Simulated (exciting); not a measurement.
## Electron–core-hole interaction in the S K spectrum of Ag2S

How far do the exchange and direct terms reshape the S K edge of Ag2S?

Main program and level: exciting sodium; X-ray absorption, core-level Bethe-Salpeter equation, exchange and statically screened direct term, Tamm-Dancoff, all-electron LAPW+lo LDA.

### 1. Set-up

It takes space group Cm (No. 8, monoclinic). The conventional cell has a = 7.023 Å, b = 4.723 Å, c = 7.434 Å, α = 90.00°, β = 90.11°, γ = 90.00°. Ag has 2 S at 2.41 Å nearest. Nearest to Ag lie 3 S at 2.50 to 2.70 Å. Nearest to S lie 5 Ag at 2.41 to 2.70 Å. Nearest to S lie 5 Ag at 2.41 to 2.70 Å. Farther neighbours and most contacts between anions are not listed.

Coordinates:

```xyz
6
Lattice="3.5115 -2.3613 0.0000 3.5115 2.3613 0.0000 -0.0142 0.0000 7.4342" Properties=species:S:1:pos:R:3 pbc="T T T"
Ag    7.0042    0.0000    0.0071
Ag    2.7629    0.0000    5.5672
Ag    4.2252    0.0000    1.8681
Ag    7.0129    0.0000    3.7249
S     1.5239    0.0000    1.8642
S     5.4635    0.0000    5.5760
```

Differences between curves are given as r.m.s. difference over r.m.s. height.

### 2. Ground state

The species files are the program's own, with muffin-tin radii set in the input.

input.xml

```
<input>
  <title>Ag2S</title>
  <structure speciespath="." autormt="false" epslat="1.0e-5">
    <crystal>
      <basevect>6.6356912131 -4.4621543047 0.0000000000</basevect>
      <basevect>6.6356912131 4.4621543047 0.0000000000</basevect>
      <basevect>-0.0267610220 0.0000000000 14.0485168123</basevect>
    </crystal>
    <species speciesfile="Ag.xml" rmt="2.240">
      <atom coord="0.9973378700 0.9973378700 0.0009564700"/>
      <atom coord="0.3949230200 0.3949230200 0.7488643000"/>
      <atom coord="0.6021322700 0.6021322700 0.2512816000"/>
      <atom coord="0.9995870900 0.9995870900 0.5010554600"/>
    </species>
    <species speciesfile="S.xml" rmt="2.178">
      <atom coord="0.2174894300 0.2174894300 0.2507646600"/>
      <atom coord="0.7794713200 0.7794713200 0.7500495200"/>
    </species>
  </structure>
  <groundstate do="fromscratch" xctype="LDA_PW" ngridk="4 4 2" rgkmax="7" gmaxvr="14" nempty="8" swidth="0.001" maxscl="100" epsengy="1e-5"/>
</input>
```

The run is started by

```console
$ OMP_NUM_THREADS=1 mpirun -n 4 exciting
```

Numbers of over 12 decimals in the logs are rounded to 6 here.

The program printed:

```text
EXCITING SODIUM started
********************************************************************************
* Ground-state run starting from atomic densities                              *
********************************************************************************
+ Starting initialization                                                      +
[... lattice and species ...]
 Spin treatment                             :    spin-unpolarised
 Number of Bravais lattice symmetries       :       4
[...]
valence-band maximum at    1      0.0000  0.0000  0.0000
     conduction-band minimum at    1      0.0000  0.0000  0.0000
+ Self-consistent loop stopped                                                 +
 STATE.OUT is written
********************************************************************************
* Groundstate module stopped                                                   *
********************************************************************************
 Total time spent (seconds)                 :        68.92
| EXCITING SODIUM stopped                                                      =
[key lines of the parts left out:]
Total energy                               :    -22045.72361470
Fermi energy                               :         0.17557348
```

Elapsed: 70 s, on 4 MPI ranks of Intel Xeon 6975P-C (Granite Rapids), shared host.

The mesh shows a gap of 1.01 eV. Core levels (Dirac, from the valence top):

```
atom  level  energy (eV)
   S  1s1/2      -2390.7
   S  2s1/2       -204.5
   S  2p1/2       -151.0
   S  2p3/2       -149.8
```

### 3. A richer basis for the empty states

Each species file gets more local orbitals, built from u and its energy derivative at 0.15 Ha and u at 0.9 Ha.

input.xml is that of step 2.

SPECIES.xml, added lines

```
<lo l="L">  <!-- L = 0, 1, 2 -->
  <wf matchingOrder="0" trialEnergy="0.1500" searchE="false"/>
  <wf matchingOrder="1" trialEnergy="0.1500" searchE="false"/>
  <wf matchingOrder="0" trialEnergy="0.9000" searchE="false"/>
</lo>
```

The run is started by

```console
$ OMP_NUM_THREADS=1 mpirun -n 4 exciting
```

The program printed:

```text
EXCITING SODIUM started
********************************************************************************
* Ground-state run starting from atomic densities                              *
********************************************************************************
+ Starting initialization                                                      +
[... lattice and species ...]
 Spin treatment                             :    spin-unpolarised
 Number of Bravais lattice symmetries       :       4
[...]
valence-band maximum at    1      0.0000  0.0000  0.0000
     conduction-band minimum at    1      0.0000  0.0000  0.0000
+ Self-consistent loop stopped                                                 +
 STATE.OUT is written
********************************************************************************
* Groundstate module stopped                                                   *
********************************************************************************
 Total time spent (seconds)                 :        64.76
| EXCITING SODIUM stopped                                                      =
[key lines of the parts left out:]
Total energy                               :    -22045.72526113
Fermi energy                               :         0.17604298
```

The job ended after 66 s (4 MPI ranks).

Against the first ground state the total energy moves by -7 meV an atom and the gap by -0.01 eV.

### 4. Screening, kernels and BSE for S atom 6

The absorber has 2 Ag at 2.41 Å, 2 Ag at 2.50 Å and 1 Ag at 2.70 Å (5-fold, site symmetry m).

input.xml: that of step 3 with these lines changed.

```diff
@@ -19,3 +19,20 @@
   </structure>
-  <groundstate do="fromscratch" xctype="LDA_PW" ngridk="4 4 2" rgkmax="7" gmaxvr="14" nempty="8" swidth="0.001" maxscl="100" epsengy="1e-5"/>
+  <groundstate do="skip" xctype="LDA_PW" ngridk="4 4 2" rgkmax="7" gmaxvr="14" nempty="8" swidth="0.001" maxscl="100" epsengy="1e-5"/>
+  <xs xstype="BSE" ngridk="4 4 2" ngridq="4 4 2" vkloff="0.097 0.273 0.493" rgkmax="7" nempty="45" gqmax="3" lmaxapwwf="5" lmaxemat="2" broad="0.01654" tevout="true">
+    <energywindow intv="87.449 89.066" points="439"/>
+    <screening screentype="full" nempty="75"/>
+    <BSE xas="true" xasspecies="2" xasatom="2" xasedge="K" bsetype="singlet" nstlxas="1 41"/>
+    <qpointset>
+      <qpoint>0 0 0</qpoint>
+    </qpointset>
+    <plan>
+      <doonly task="xsgeneigvec"/>
+      <doonly task="writepmatxs"/>
+      <doonly task="scrgeneigvec"/>
+      <doonly task="scrwritepmat"/>
+      <doonly task="screen"/>
+      <doonly task="scrcoulint"/>
+      <doonly task="exccoulint"/>
+    </plan>
+  </xs>
 </input>
```

input.xml for the last start (plan only)

```
  <plan>
    <doonly task="bse"/>
  </plan>
```

The run is started by

```console
$ OMP_NUM_THREADS=1 mpirun -n 4 exciting
$ OMP_NUM_THREADS=4 exciting
```

The program printed:

```text
| EXCITING SODIUM started for task xsgeneigvec ( 301)                          =
One-shot GS runs for BSE calculations
One-shot GS runs for k+qmt/2 grids
Info(xsgeneigvec): Generating eigenvectors for Q-point      1
Info(xsgeneigvec): Generation of eigenvectors finished
| EXCITING SODIUM started for task writepmatxs ( 320)                          =
Info(writepmatxs): Momentum matrix elements finished
| EXCITING SODIUM started for task scrgeneigvec ( 401)                         =
One-shot GS runs for BSE calculations
One-shot GS runs for k+qmt/2 grids
[...]
Info(setup_bse_block): Setting up RR part of hamiltonian
Info(setup_bse_block): Singlet spin state
Info(bse): Diagonalizing RR Hamiltonian (TDA)
Info(bse): Invoking Lapack routine ZHEEVR
      2624 eigen solutions found in the interval:
         i1=       1 i2=    2624
Info(bse): Writing excition energies and oscillator strengths to text file.
Info(makespectrum_dist): Making spectrum using formula for coupling with time reversed AR basis.
Info(makespectrum_dist): Using formalism for vanishing momentum transfer.
Info(writederived): Writing quantities derived from the macroscopic dielectric function.
Info(bselauncher): Spectrum finished for iqmt=  1
Info(bselauncher): All done for BSE type singlet
```

It took 20 min on 4 MPI ranks.

Wall time by task: xsgeneigvec 7.4 s, writepmatxs 7.4 s, scrgeneigvec 5.5 s, scrwritepmat 5.2 s, screen 6.8 min, scrcoulint 3.6 min, exccoulint 8.9 min, bse 8.1 s.

The S K spectrum of S atom 6 (energy from the Kohn–Sham onset, core level to the lowest empty state found on the meshes used, 2391.61 eV; the ground-state mesh sets it, and the shifted mesh has its lowest transition 0.40 eV above it; Im ε scaled to the maximum of the singlet run; cut below the end of the band set):

```
E (eV)  isotropic  ε ∥ x  ε ∥ y  ε ∥ z
  -4.0       0.02   0.02   0.02   0.02
  -3.5       0.03   0.03   0.02   0.02
  -3.0       0.03   0.03   0.03   0.03
  -2.5       0.04   0.04   0.04   0.04
  -2.0       0.05   0.06   0.05   0.05
  -1.5       0.08   0.09   0.07   0.07
  -1.0       0.12   0.16   0.11   0.11
  -0.5       0.24   0.34   0.19   0.19
   0.0       0.51   0.68   0.42   0.41
   0.5       0.85   0.76   0.94   0.85
   1.0       0.99   0.81   1.00   1.16
   1.5       0.86   0.70   0.93   0.97
   2.0       0.78   0.69   0.84   0.80
   2.5       0.79   0.91   0.80   0.68
   3.0       0.67   0.81   0.69   0.53
   3.5       0.52   0.57   0.59   0.42
   4.0       0.38   0.41   0.40   0.33
   4.5       0.29   0.34   0.27   0.26
   5.0       0.25   0.30   0.26   0.20
   5.5       0.24   0.25   0.27   0.19
   6.0       0.23   0.28   0.22   0.19
   6.5       0.22   0.26   0.20   0.21
   7.0       0.20   0.22   0.18   0.19
   7.5       0.19   0.21   0.18   0.18
   8.0       0.21   0.21   0.20   0.22
   8.5       0.25   0.23   0.25   0.28
   9.0       0.29   0.24   0.31   0.32
   9.5       0.31   0.30   0.29   0.33
  10.0       0.30   0.31   0.28   0.30
  10.5       0.32   0.30   0.32   0.33
  11.0       0.37   0.30   0.40   0.42
  11.5       0.36   0.28   0.37   0.42
  12.0       0.34   0.27   0.34   0.40
  12.5       0.33   0.27   0.36   0.36
  13.0       0.28   0.24   0.29   0.31
  13.5       0.25   0.22   0.24   0.28
  14.0       0.19   0.18   0.18   0.22
  14.5       0.18   0.17   0.18   0.19
  15.0       0.21   0.20   0.25   0.17
  15.5       0.19   0.22   0.18   0.16
  16.0       0.18   0.21   0.15   0.18
  16.5       0.18   0.19   0.17   0.17
  17.0       0.19   0.21   0.18   0.19
  17.5       0.17   0.18   0.16   0.16
  18.0       0.15   0.17   0.14   0.14
  18.5       0.16   0.17   0.16   0.16
  19.0       0.17   0.17   0.17   0.16
```

Maxima (height): 0.9 eV (1.00), 2.4 eV (0.80), 9.7 eV (0.31), 11.2 eV (0.38), 15.0 eV (0.21), 17.1 eV (0.19) and 18.8 eV (0.17).

The Hamiltonian has 2624 rows. The lowest groups of eigenvalues and the brightest ones, on the scale above (the program counts from the shifted mesh's onset, 0.40 eV higher). Core spinors bring spin-forbidden partners, so dark means forbidden by spin or by symmetry, and the shifted mesh splits states that symmetry would keep together:

```
energy (eV)  states within 10 meV  relative strength
     -0.060                     2               0.95
      0.200                     2               0.17
      0.257                     2               0.15
      0.314                     2              0.063
      0.331                     4               0.23
      0.375                     2               0.21
      0.573                     2               1.00
      0.658                     2               0.55
      0.700                     2               0.55
      0.918                     2               0.54
      2.334                     4               0.50
      2.598                     2               0.71
```

### 5. Screening, kernels and BSE for S atom 5

The absorber has 2 Ag at 2.41 Å, 2 Ag at 2.50 Å and 1 Ag at 2.70 Å (5-fold, site symmetry m). The screening of the first site is kept.

input.xml: that of step 4 with these lines changed.

```diff
@@ -23,3 +23,3 @@
     <screening screentype="full" nempty="75"/>
-    <BSE xas="true" xasspecies="2" xasatom="2" xasedge="K" bsetype="singlet" nstlxas="1 41"/>
+    <BSE xas="true" xasspecies="2" xasatom="1" xasedge="K" bsetype="singlet" nstlxas="1 41"/>
     <qpointset>
@@ -28,7 +28,3 @@
     <plan>
-      <doonly task="xsgeneigvec"/>
       <doonly task="writepmatxs"/>
-      <doonly task="scrgeneigvec"/>
-      <doonly task="scrwritepmat"/>
-      <doonly task="screen"/>
       <doonly task="scrcoulint"/>
```

input.xml for the last start (plan only)

```
  <plan>
    <doonly task="bse"/>
  </plan>
```

The program printed:

```text
| EXCITING SODIUM started for task writepmatxs ( 320)                          =
Info(writepmatxs): Momentum matrix elements finished
| EXCITING SODIUM started for task scrcoulint ( 440)                           =
Info(scrcoulintlauncher): Setting up screened Coulomb interaction matrix W.
Info(scrcoulintlauncher): Using momentum transfer vectors from list :   1 to  1
Info(scrcoulintlauncher): Calculating screened Coulomb interaction matrix W
Info(scrcoulintlauncher): Momentum transfer list index: iqmt=  1
[...]
Info(setup_bse_block): Setting up RR part of hamiltonian
Info(setup_bse_block): Singlet spin state
Info(bse): Diagonalizing RR Hamiltonian (TDA)
Info(bse): Invoking Lapack routine ZHEEVR
      2624 eigen solutions found in the interval:
         i1=       1 i2=    2624
Info(bse): Writing excition energies and oscillator strengths to text file.
Info(makespectrum_dist): Making spectrum using formula for coupling with time reversed AR basis.
Info(makespectrum_dist): Using formalism for vanishing momentum transfer.
Info(writederived): Writing quantities derived from the macroscopic dielectric function.
Info(bselauncher): Spectrum finished for iqmt=  1
Info(bselauncher): All done for BSE type singlet
```

Elapsed: 14 min, on 4 MPI ranks.

Wall time by task: writepmatxs 9 s, scrcoulint 3.6 min, exccoulint 9.6 min, bse 13 s.

The S K spectrum of S atom 5 (energy from the Kohn–Sham onset, core level to the lowest empty state found on the meshes used, 2391.61 eV; the ground-state mesh sets it, and the shifted mesh has its lowest transition 0.40 eV above it; Im ε scaled to the maximum of the singlet run; cut below the end of the band set):

```
E (eV)  isotropic  ε ∥ x  ε ∥ y  ε ∥ z
  -4.0       0.02   0.02   0.02   0.02
  -3.5       0.03   0.03   0.02   0.02
  -3.0       0.03   0.03   0.03   0.03
  -2.5       0.04   0.04   0.04   0.04
  -2.0       0.05   0.06   0.05   0.05
  -1.5       0.08   0.09   0.07   0.07
  -1.0       0.12   0.16   0.11   0.11
  -0.5       0.24   0.34   0.19   0.19
   0.0       0.50   0.68   0.42   0.41
   0.5       0.85   0.76   0.93   0.85
   1.0       0.99   0.81   1.00   1.16
   1.5       0.86   0.70   0.93   0.97
   2.0       0.78   0.69   0.84   0.80
   2.5       0.79   0.91   0.80   0.68
   3.0       0.68   0.81   0.69   0.53
   3.5       0.52   0.57   0.59   0.42
   4.0       0.38   0.41   0.41   0.33
   4.5       0.29   0.34   0.27   0.26
   5.0       0.25   0.30   0.26   0.20
   5.5       0.24   0.25   0.27   0.19
   6.0       0.23   0.28   0.22   0.19
   6.5       0.22   0.26   0.20   0.21
   7.0       0.20   0.22   0.18   0.19
   7.5       0.19   0.21   0.18   0.18
   8.0       0.21   0.21   0.20   0.22
   8.5       0.25   0.23   0.25   0.28
   9.0       0.29   0.24   0.31   0.32
   9.5       0.31   0.30   0.29   0.33
  10.0       0.30   0.31   0.28   0.30
  10.5       0.32   0.30   0.32   0.33
  11.0       0.37   0.30   0.40   0.42
  11.5       0.36   0.28   0.37   0.42
  12.0       0.34   0.27   0.34   0.40
  12.5       0.33   0.27   0.36   0.36
  13.0       0.28   0.24   0.29   0.31
  13.5       0.25   0.22   0.24   0.28
  14.0       0.19   0.18   0.18   0.22
  14.5       0.18   0.17   0.18   0.19
  15.0       0.21   0.20   0.25   0.17
  15.5       0.19   0.22   0.18   0.16
  16.0       0.18   0.21   0.15   0.18
  16.5       0.18   0.19   0.17   0.17
  17.0       0.19   0.21   0.18   0.19
  17.5       0.17   0.18   0.16   0.16
  18.0       0.15   0.17   0.14   0.14
  18.5       0.16   0.17   0.16   0.16
  19.0       0.17   0.17   0.17   0.16
```

Maxima (height): 0.9 eV (1.00), 2.4 eV (0.80), 9.7 eV (0.31), 11.2 eV (0.38), 15.0 eV (0.21), 17.1 eV (0.19) and 18.8 eV (0.17).

The Hamiltonian has 2624 rows. The lowest groups of eigenvalues and the brightest ones, on the scale above (the program counts from the shifted mesh's onset, 0.40 eV higher). Core spinors bring spin-forbidden partners, so dark means forbidden by spin or by symmetry, and the shifted mesh splits states that symmetry would keep together:

```
energy (eV)  states within 10 meV  relative strength
     -0.059                     2               0.95
      0.201                     2               0.17
      0.258                     2               0.15
      0.316                     2              0.063
      0.332                     4               0.23
      0.376                     2               0.21
      0.574                     2               1.00
      0.659                     2               0.55
      0.701                     2               0.55
      0.919                     2               0.54
      2.335                     4               0.50
      2.599                     2               0.70
```

### 6. Independent particles

input.xml: that of step 5 with these lines changed.

```diff
@@ -23,3 +23,3 @@
     <screening screentype="full" nempty="75"/>
-    <BSE xas="true" xasspecies="2" xasatom="1" xasedge="K" bsetype="singlet" nstlxas="1 41"/>
+    <BSE xas="true" xasspecies="2" xasatom="1" xasedge="K" bsetype="IP" nstlxas="1 41"/>
     <qpointset>
@@ -28,5 +28,3 @@
     <plan>
-      <doonly task="writepmatxs"/>
-      <doonly task="scrcoulint"/>
-      <doonly task="exccoulint"/>
+      <doonly task="bse"/>
     </plan>
```

The run is started by

```console
$ OMP_NUM_THREADS=4 exciting
```

The program printed:

```text
| EXCITING SODIUM started for task bse ( 445)                                  =
Info(bselauncher): Init time:    0.954994
Info(bselauncher): Setting up and diagonalizing BSE Hamiltonian.
Info(bselauncher): Using momentum transfer vectors from list :   1 to  1
Info(bselauncher): Distributing qmt-points over   1 processes.
Info(bselauncher): BSE type: IP
Info(bselauncher): Momentum transfer list index: iqmt=  1
Info(bselauncher): Momentum transfer: vqmtl=   0.000   0.000   0.000
Info(bse): Inspecting occupations...
Info(setranges_modxs): Number of non-reduced k-points:       32
[...]
highest unoccupied state:  85
  Opening gap with a scissor of:      0.000/H      0.000/eV
Info(select_transitions): Number of participating transitions:    2624
Info(bse): Selecting transitions...
Info(bse):bsegap (eV):  2392.004710
Info(bse): IP requested, nothing much to do
Info(bse): Writing excition energies and oscillator strengths to text file.
Info(makespectrum_dist): Making spectrum using formula for coupling with time reversed AR basis.
Info(makespectrum_dist): Using formalism for vanishing momentum transfer.
Info(writederived): Writing quantities derived from the macroscopic dielectric function.
Info(bselauncher): Spectrum finished for iqmt=  1
Info(bselauncher): All done for BSE type IP
```

The job ended after 3 s (4 threads).

Maxima (height): 3.7 eV (0.74), 10.1 eV (0.29), 13.0 eV (0.44), 15.4 eV (0.30) and 17.4 eV (0.28). Against the singlet run the r.m.s. difference is 54 %. Moving the earlier curve by +1.6 eV leaves 29 %. The highest maximum lies at 3.7 eV (0.74), against 0.9 eV (1.00).

### 7. Exchange alone

input.xml: that of step 6 with these lines changed.

```diff
@@ -23,3 +23,3 @@
     <screening screentype="full" nempty="75"/>
-    <BSE xas="true" xasspecies="2" xasatom="1" xasedge="K" bsetype="IP" nstlxas="1 41"/>
+    <BSE xas="true" xasspecies="2" xasatom="1" xasedge="K" bsetype="RPA" nstlxas="1 41"/>
     <qpointset>
```

The run is started by

```console
$ OMP_NUM_THREADS=4 exciting
```

The program printed:

```text
| EXCITING SODIUM started for task bse ( 445)                                  =
Info(bselauncher): Init time:    1.264396
Info(bselauncher): Setting up and diagonalizing BSE Hamiltonian.
Info(bselauncher): Using momentum transfer vectors from list :   1 to  1
Info(bselauncher): Distributing qmt-points over   1 processes.
Info(bselauncher): BSE type: RPA
Info(bselauncher): Momentum transfer list index: iqmt=  1
Info(bselauncher): Momentum transfer: vqmtl=   0.000   0.000   0.000
Info(bse): Inspecting occupations...
Info(setranges_modxs): Number of non-reduced k-points:       32
[...]
Info(setup_bse_block): Setting up RR part of hamiltonian
Info(setup_bse_block): Using RPA approximation
Info(bse): Diagonalizing RR Hamiltonian (TDA)
Info(bse): Invoking Lapack routine ZHEEVR
      2624 eigen solutions found in the interval:
         i1=       1 i2=    2624
Info(bse): Writing excition energies and oscillator strengths to text file.
Info(makespectrum_dist): Making spectrum using formula for coupling with time reversed AR basis.
Info(makespectrum_dist): Using formalism for vanishing momentum transfer.
Info(writederived): Writing quantities derived from the macroscopic dielectric function.
Info(bselauncher): Spectrum finished for iqmt=  1
Info(bselauncher): All done for BSE type RPA
```

Elapsed: 16 s, on 4 threads.

Maxima (height): 3.7 eV (0.74), 10.1 eV (0.29), 13.0 eV (0.44), 15.4 eV (0.30) and 17.4 eV (0.28). The spectrum is that of the independent-particle run within 1 %.

[end of part 1 of 2]

[Banner, clock and machine lines of the logs are left out without a mark of their own.]

[Logs are printed without paths, hosts, clocks, repeated set-up lines and the standing remarks that a program may print on its own settings, such as how far it seeks lower states.]

[Hosts, paths, dates, database ids (printed as entryN), source tags and the programs' standing remarks are cut or masked in the printed files.]
